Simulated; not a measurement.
**λ, α²F and ρ(T) of NbAs (I4_1md)**

Wanted: the electron–phonon coupling λ, α²F(ω) and the phonon-limited resistivity of NbAs (I4_1md), on meshes from cheap to dear.

Program: an electronic-structure code. Level of theory: DFT PBE, scalar-relativistic, plane waves, PAW. Results are calculated unless marked as measured.

Experimental background.

For NbAs (sintered polycrystalline pellet), “Properties of Binary Transition-Metal Arsenides (TAs)” (2012, arxiv:1205.3947) gives, by relaxation calorimetry: Sommerfeld coefficient γ (electronic heat capacity coefficient, fit below 8 K) 0.28 mJ/(mol K²).

Most raw output is cut from this account.

## (1) Starting point

The structure is tetragonal, space group I4_1md (No. 109). The conventional cell has a = 3.452 Å, b = 3.452 Å, c = 11.680 Å, α = 90.00°, β = 90.00°, γ = 90.00°. Nearest to Nb lie 6 As at 2.60 to 2.63 Å. As has 6 Nb at 2.60 to 2.63 Å nearest. Farther neighbours are not listed.

## (2) Relaxation

The structure is brought to rest under this functional.

Contents of input.yaml:

```yaml
crystal:
  lattice:
    - [-1.72585, 1.72585, 5.84]
    - [1.72585, -1.72585, 5.84]
    - [1.72585, 1.72585, -5.84]
  atoms:
    - { symbol: Nb, position: [0.0, 0.0, 0.0] }
    - { symbol: Nb, position: [0.75, 0.25, 0.5] }
    - { symbol: As, position: [0.416, 0.416, 0.0] }
    - { symbol: As, position: [0.166, 0.666, 0.5] }
kpoints:
  mp_grid: { grid: [12, 12, 12] }
hamiltonian:
  xc: pbe
scf:
  occupations: { method: gaussian, width: 0.1 }
output:
  forces: true
  stress: true
  eigenvalues: true
  write_density: true
  write_potential: true
  elf: true
  volumetric_format: npy
relax:
  adjacent_minimum: "off"
  f_tol: 0.005
  max_steps: 80
  cell: { stress_tol: 0.05 }
```

Started as:

```
$ dft run input.yaml --threads 8 --pin off --max-ram 16384MiB --backend cpu --events-out ev --progress --plain --runs-dir out
```

Run time: 25 s. Hardware: 8 threads of Arm Neoverse V2, shared host; peak memory 0.68 GiB.

Step by step:

| step | energy less that of the first step (eV) | largest force component (eV/Å) | pressure (GPa) | volume (Å³) |
| --- | --- | --- | --- | --- |
| 1 | 0.0000 | 0.2963 | 3.28 | 69.58 |
| 2 | -0.0059 | 0.1176 | -2.99 | 72.23 |
| 3 | -0.0203 | 0.0007 | -0.16 | 70.95 |
| 4 | -0.0204 | 0.0013 | 0.00 | 70.89 |
| 5* | -0.0206 | 0.0013 | 0.00 | 70.89 |

Relaxation steps marked * repeat the geometry before them on a plane-wave basis chosen anew for their cell, so energy and pressure can jump there.

The run keeps the 8 symmetry operations that it works with, so distortions that break them were not tested.

| conventional cell, symmetrised | before | after | change |
| --- | --- | --- | --- |
| a (Å) | 3.452 | 3.473 | +0.6 % |
| b (Å) | 3.452 | 3.473 | +0.6 % |
| c (Å) | 11.680 | 11.752 | +0.6 % |
| volume (Å³/atom) | 17.39 | 17.72 | +1.9 % |

The atoms that moved most (Å, as changes of fractional coordinates times the final cell):

| atom | dx | dy | dz | length |
| --- | --- | --- | --- | --- |
| Nb2 | 0.000 | 0.000 | -0.013 | 0.013 |
| As4 | 0.000 | 0.000 | 0.013 | 0.013 |
| As3 | 0.000 | 0.000 | 0.013 | 0.013 |
| Nb1 | 0.000 | 0.000 | -0.013 | 0.013 |

The relaxed structure:

```xyz
4
Lattice="-1.7366 1.7366 5.8761 1.7366 -1.7366 5.8761 1.7366 1.7366 -5.8761" Properties=species:S:1:pos:R:3 pbc="T T T"
Nb    0.0000    0.0000   -0.0129
Nb    0.0000    1.7366    2.9251
As    0.0000    0.0000    4.9018
As    1.7366    0.0000    1.9638
```

Numbers from this step:

- pressure: 0.003034 GPa
- volume per atom: 17.72 Å³
- metallic on mesh: yes
- gap on the k-mesh: 0 eV

Valence density in the ac plane of the conventional cell at fractional y = 0.000, with atoms of Nb and As within 0.2 Å of it. It is the smooth field of the valence electrons, not physical close to the nuclei.

Ten steps, logarithmic in the rise over the least value, from '0' (0 e/Å³) to '9' (24 e/Å³), each cell a mean:
```
00112355432110
01124799863210
01123688753110
11112233322111
55321111112345
66542100012466
66531100012456
44311000001234
11000000000011
00001111111000
00012455532100
00124666654210
00124666653110
00012344421100
00000011100000
00000000000000
00000000000000
11110000000111
55321100011245
98632100012479
97521000012368
33210000001123
11100000000011
00001111111000
```
Columns run along a (3.5 Å), rows up along c (11.8 Å), edges of the conventional cell, whose origin can differ from the input's. Atoms in or near the plane, at fractional coordinates: Nb at (0.00, 0.75), Nb at (0.50, 0.50), As at (0.00, 0.17), As at (0.50, 0.92).

Electrostatic potential energy in the ac plane of the conventional cell at fractional y = 0.000, with atoms of Nb and As within 0.2 Å of it. With pseudopotentials it is smooth inside the atoms' cores, unlike the true potential.

Values in eV, 24 rows by 14 columns, each cell a mean:
```
 17  17  15  12   4   0   3   4   2   1   7  13  16  17
 17  17  14   4  -1  13  19  20  19   7  -1   8  15  17
 16  16  14   6  -1   8  16  17  14   3   0  10  15  16
  7   9  10  11   8   3   2   2   2   5   9  11  10   8
-33 -27 -12   1  10  13  14  15  14  12   8  -3 -19 -30
-58 -57 -43 -16   4  13  16  17  15  10  -2 -25 -51 -58
-56 -53 -36 -12   5  13  16  17  15  11   0 -21 -45 -55
-18 -13  -3   7  13  16  17  17  17  15  11   4  -7 -15
 13  14  15  16  16  17  17  16  17  17  16  16  14  13
 19  19  18  16  14  11   8   7   9  12  15  17  18  19
 19  18  15   9  -2 -18 -29 -33 -26 -12   3  12  16  18
 18  16  11  -2 -26 -51 -58 -58 -57 -43 -16   4  14  17
 17  16  12   1 -20 -45 -55 -57 -53 -37 -12   6  14  17
 18  17  15  11   4  -6 -15 -18 -13  -2   7  13  16  18
 19  19  18  17  16  15  13  13  14  15  17  18  18  19
 19  19  19  19  19  19  19  19  19  19  19  19  19  19
 19  19  19  19  19  19  19  19  19  19  19  19  19  19
 11  12  15  17  18  18  18  18  18  18  17  16  14  12
  5   3   1   7  14  17  17  17  17  16  12   5   1   3
 20  18   7   0   9  16  17  18  17  14   5  -1  13  19
 18  14   3   1  10  16  18  19  18  15   7  -1   8  16
  2   2   6  12  16  18  19  19  19  18  15  10   4   2
 15  15  16  17  18  18  19  19  19  18  18  17  16  15
 17  17  17  17  16  14  12  11  12  15  16  17  17  17
```
Columns run along a (3.5 Å; values clipped at the 3rd and 97th percentile), rows up along c (11.8 Å), edges of the conventional cell, whose origin can differ from the input's. Atoms in or near the plane, at fractional coordinates: Nb at (0.00, 0.75), Nb at (0.50, 0.50), As at (0.00, 0.17), As at (0.50, 0.92).

ELF in the ac plane of the conventional cell at fractional y = 0.000, with atoms of Nb and As within 0.2 Å of it. It is the smooth field of the valence electrons, not physical close to the nuclei.

Ten even steps from '0' (0.06) to '9' (0.74), each cell a mean:
```
23678766678753
24787422268863
23688533468753
22357888886422
87633578743468
48962234314896
68951122113798
76421122211256
33333222223333
66532222223456
54224788863235
42148964897213
32137986896213
22112567642112
11111233321111
00013456542100
11123455543211
56666544456665
56888644578876
22688643478742
34677421257753
88764100025788
87542111112467
44445555555444
```
Columns run along a (3.5 Å), rows up along c (11.8 Å), edges of the conventional cell, whose origin can differ from the input's. Atoms in or near the plane, at fractional coordinates: Nb at (0.00, 0.75), Nb at (0.50, 0.50), As at (0.00, 0.17), As at (0.50, 0.92).

The largest force is now 0.0013 eV/Å and the largest stress component 0.0098 GPa.

## (3) Tight relaxation

Residual forces and stress shift phonon frequencies, so the cell is relaxed again, with tight thresholds and the mesh and smearing of this input.

Contents of input.yaml:

```yaml
crystal:
  lattice:
    - [-1.7366494542, 1.7366494542, 5.8760997658]
    - [1.7366494542, -1.7366494542, 5.8760997658]
    - [1.7366494542, 1.7366494542, -5.8760997658]
  atoms:
    - { symbol: Nb, position: [-0.0010989525, -0.0010989525, 0.0] }
    - { symbol: Nb, position: [0.7489010475, 0.2489010475, 0.5] }
    - { symbol: As, position: [0.4170989525, 0.4170989525, 0.0] }
    - { symbol: As, position: [0.1670989525, 0.6670989525, 0.5] }
kpoints:
  mp_grid: { grid: [12, 12, 12] }
hamiltonian:
  xc: pbe
scf:
  occupations: { method: methfessel_paxton, width: 0.2 }
output:
  forces: true
  stress: true
  eigenvalues: true
relax:
  adjacent_minimum: "off"
  f_tol: 0.001
  max_steps: 60
  cell: { stress_tol: 0.01 }
```

Run time: 8.1 s. Hardware: 8 threads; peak memory 0.65 GiB.

Little changed from the start: no atom moved by 0.005 Å and no cell edge by 0.1 %.

Numbers from this step:

```
pressure : -0.006446 GPa
```

The largest force is now 9.9e-4 eV/Å and the largest stress component 0.0096 GPa, small enough for phonons.

## (4) Phonons by linear response: q 2×2×2, k 6×6×6

Couplings are defined for a stable lattice alone, so phonons come first.

input.yaml, the sections that differ from step 3:

```yaml
kpoints:
  mp_grid: { grid: [6, 6, 6] }
output:
  eigenvalues: true
phonons:
  method: dfpt
  qmesh: [2, 2, 2]
  temperatures: { t_max: 1000, t_step: 50 }
  qpath:
    path:
      - [[0.0, 0.0, 0.0], [0.0, 0.0, 0.5], [0.25, 0.25, 0.25], [0.0, 0.5, 0.0], [0.0, 0.0, 0.0], [0.5, 0.5, -0.5], [0.27183665, 0.72816335, -0.27183665]]
      - [[-0.27183665, 0.27183665, 0.27183665], [0.0, 0.0, 0.0]]
      - [[0.0, 0.0, 0.5], [-0.0436733, 0.0436733, 0.5]]
      - [[0.5, 0.5, -0.0436733], [0.5, 0.5, -0.5]]
    npoints: 10
# crystal, hamiltonian, scf: as in step 3
# relax: removed
```

Wall time 1.9 min (8 threads); peak memory 1.3 GiB.

This step gave:

```
gap by band count                                                              : 0.009478 eV
zero point energy                                                              : 0.1468 eV/cell
share of imaginary modes in the plain interpolation between solved wavevectors : 0
highest frequency, solved or plainly interpolated                              : 284.9 cm⁻¹
Debye temperature (second moment)                                              : 381 K
```

Solved on the 2×2×2 mesh alone; all other wavevectors are interpolated. Phonon branches along the path, in cm⁻¹:

| point | branch 1 | branch 2 | branch 3 | branch 4 | branch 9 | branch 10 | branch 11 | branch 12 |
| --- | --- | --- | --- | --- | --- | --- | --- | --- |
| Γ | 0 | 0 | 0 | 143 | 239 | 250 | 250 | 261 |
| halfway | 106 | 108 | 158 | 166 | 230 | 250 | 266 | 280 |
| X | 121 | 121 | 139 | 139 | 258 | 258 | 276 | 276 |
| halfway | 121 | 121 | 140 | 140 | 258 | 258 | 276 | 276 |
| P | 121 | 121 | 140 | 140 | 258 | 258 | 276 | 276 |
| halfway | 126 | 142 | 148 | 152 | 243 | 249 | 261 | 281 |
| N | 120 | 145 | 156 | 175 | 235 | 250 | 262 | 275 |
| halfway | 83 | 108 | 137 | 143 | 249 | 250 | 264 | 266 |
| Γ | 0 | 0 | 0 | 143 | 239 | 250 | 250 | 261 |
| halfway | 47 | 47 | 71 | 136 | 244 | 252 | 252 | 256 |
| M | 73 | 73 | 124 | 124 | 248 | 248 | 258 | 258 |
| halfway | 98 | 105 | 121 | 151 | 241 | 257 | 261 | 267 |
| S | 118 | 130 | 171 | 176 | 235 | 252 | 261 | 274 |
| jump to S0 | 118 | 130 | 171 | 176 | 235 | 252 | 261 | 274 |
| halfway | 90 | 114 | 142 | 147 | 249 | 251 | 264 | 267 |
| Γ | 0 | 0 | 0 | 143 | 239 | 250 | 250 | 261 |
| jump to X | 121 | 121 | 139 | 139 | 258 | 258 | 276 | 276 |
| halfway | 121 | 121 | 139 | 139 | 258 | 258 | 276 | 276 |
| R | 122 | 122 | 141 | 141 | 257 | 257 | 276 | 276 |
| jump to G | 122 | 122 | 141 | 141 | 257 | 257 | 276 | 276 |
| halfway | 117 | 117 | 134 | 134 | 251 | 251 | 268 | 268 |
| M | 73 | 73 | 124 | 124 | 248 | 248 | 258 | 258 |

Lowest modes at the softest wavevector of the mesh. The modes at q = (0.500, 0.500, 0.500) (shares of kinetic energy by element, %):

| mode | frequency (cm⁻¹) | Nb % | As % |
| --- | --- | --- | --- |
| 1 | 72.8 | 53 | 47 |
| 2 | 72.8 | 53 | 47 |
| 3 | 123.7 | 48 | 52 |
| 4 | 123.7 | 48 | 52 |
| 5 | 135.2 | 64 | 36 |
| 6 | 135.2 | 64 | 36 |

Displacements in mode 2 (72.8 cm⁻¹), the largest set to 1, in the home cell (x, y, z of the real part, then of the imaginary part):
```
Nb1  1.00 -0.36  0.00  0.02  0.04  0.00
Nb2  0.84  0.43  0.00  0.02 -0.05  0.00
As3 -0.94  0.42  0.00 -0.02 -0.05  0.00
As4  0.98  0.40  0.00  0.02 -0.05  0.00
```

Displacements in mode 3 (123.7 cm⁻¹), the largest set to 1, in the home cell:
```
Nb1  0.50  0.04  0.00
Nb2 -0.89  0.02  0.00
As3 -1.00 -0.03  0.00
As4 -0.64  0.04  0.00
```

Among the solved wavevectors the lowest mode, translations apart, is 72.8 cm⁻¹, so these are real on this k mesh.

[end of part 1 of 2]

[Logs are printed without paths, hosts, clocks, repeated set-up lines and the standing remarks that a program may print on its own settings, such as how far it seeks lower states.]

[Hosts, paths, dates, database ids (printed as entryN), source tags and the programs' standing remarks are cut or masked in the printed files.]
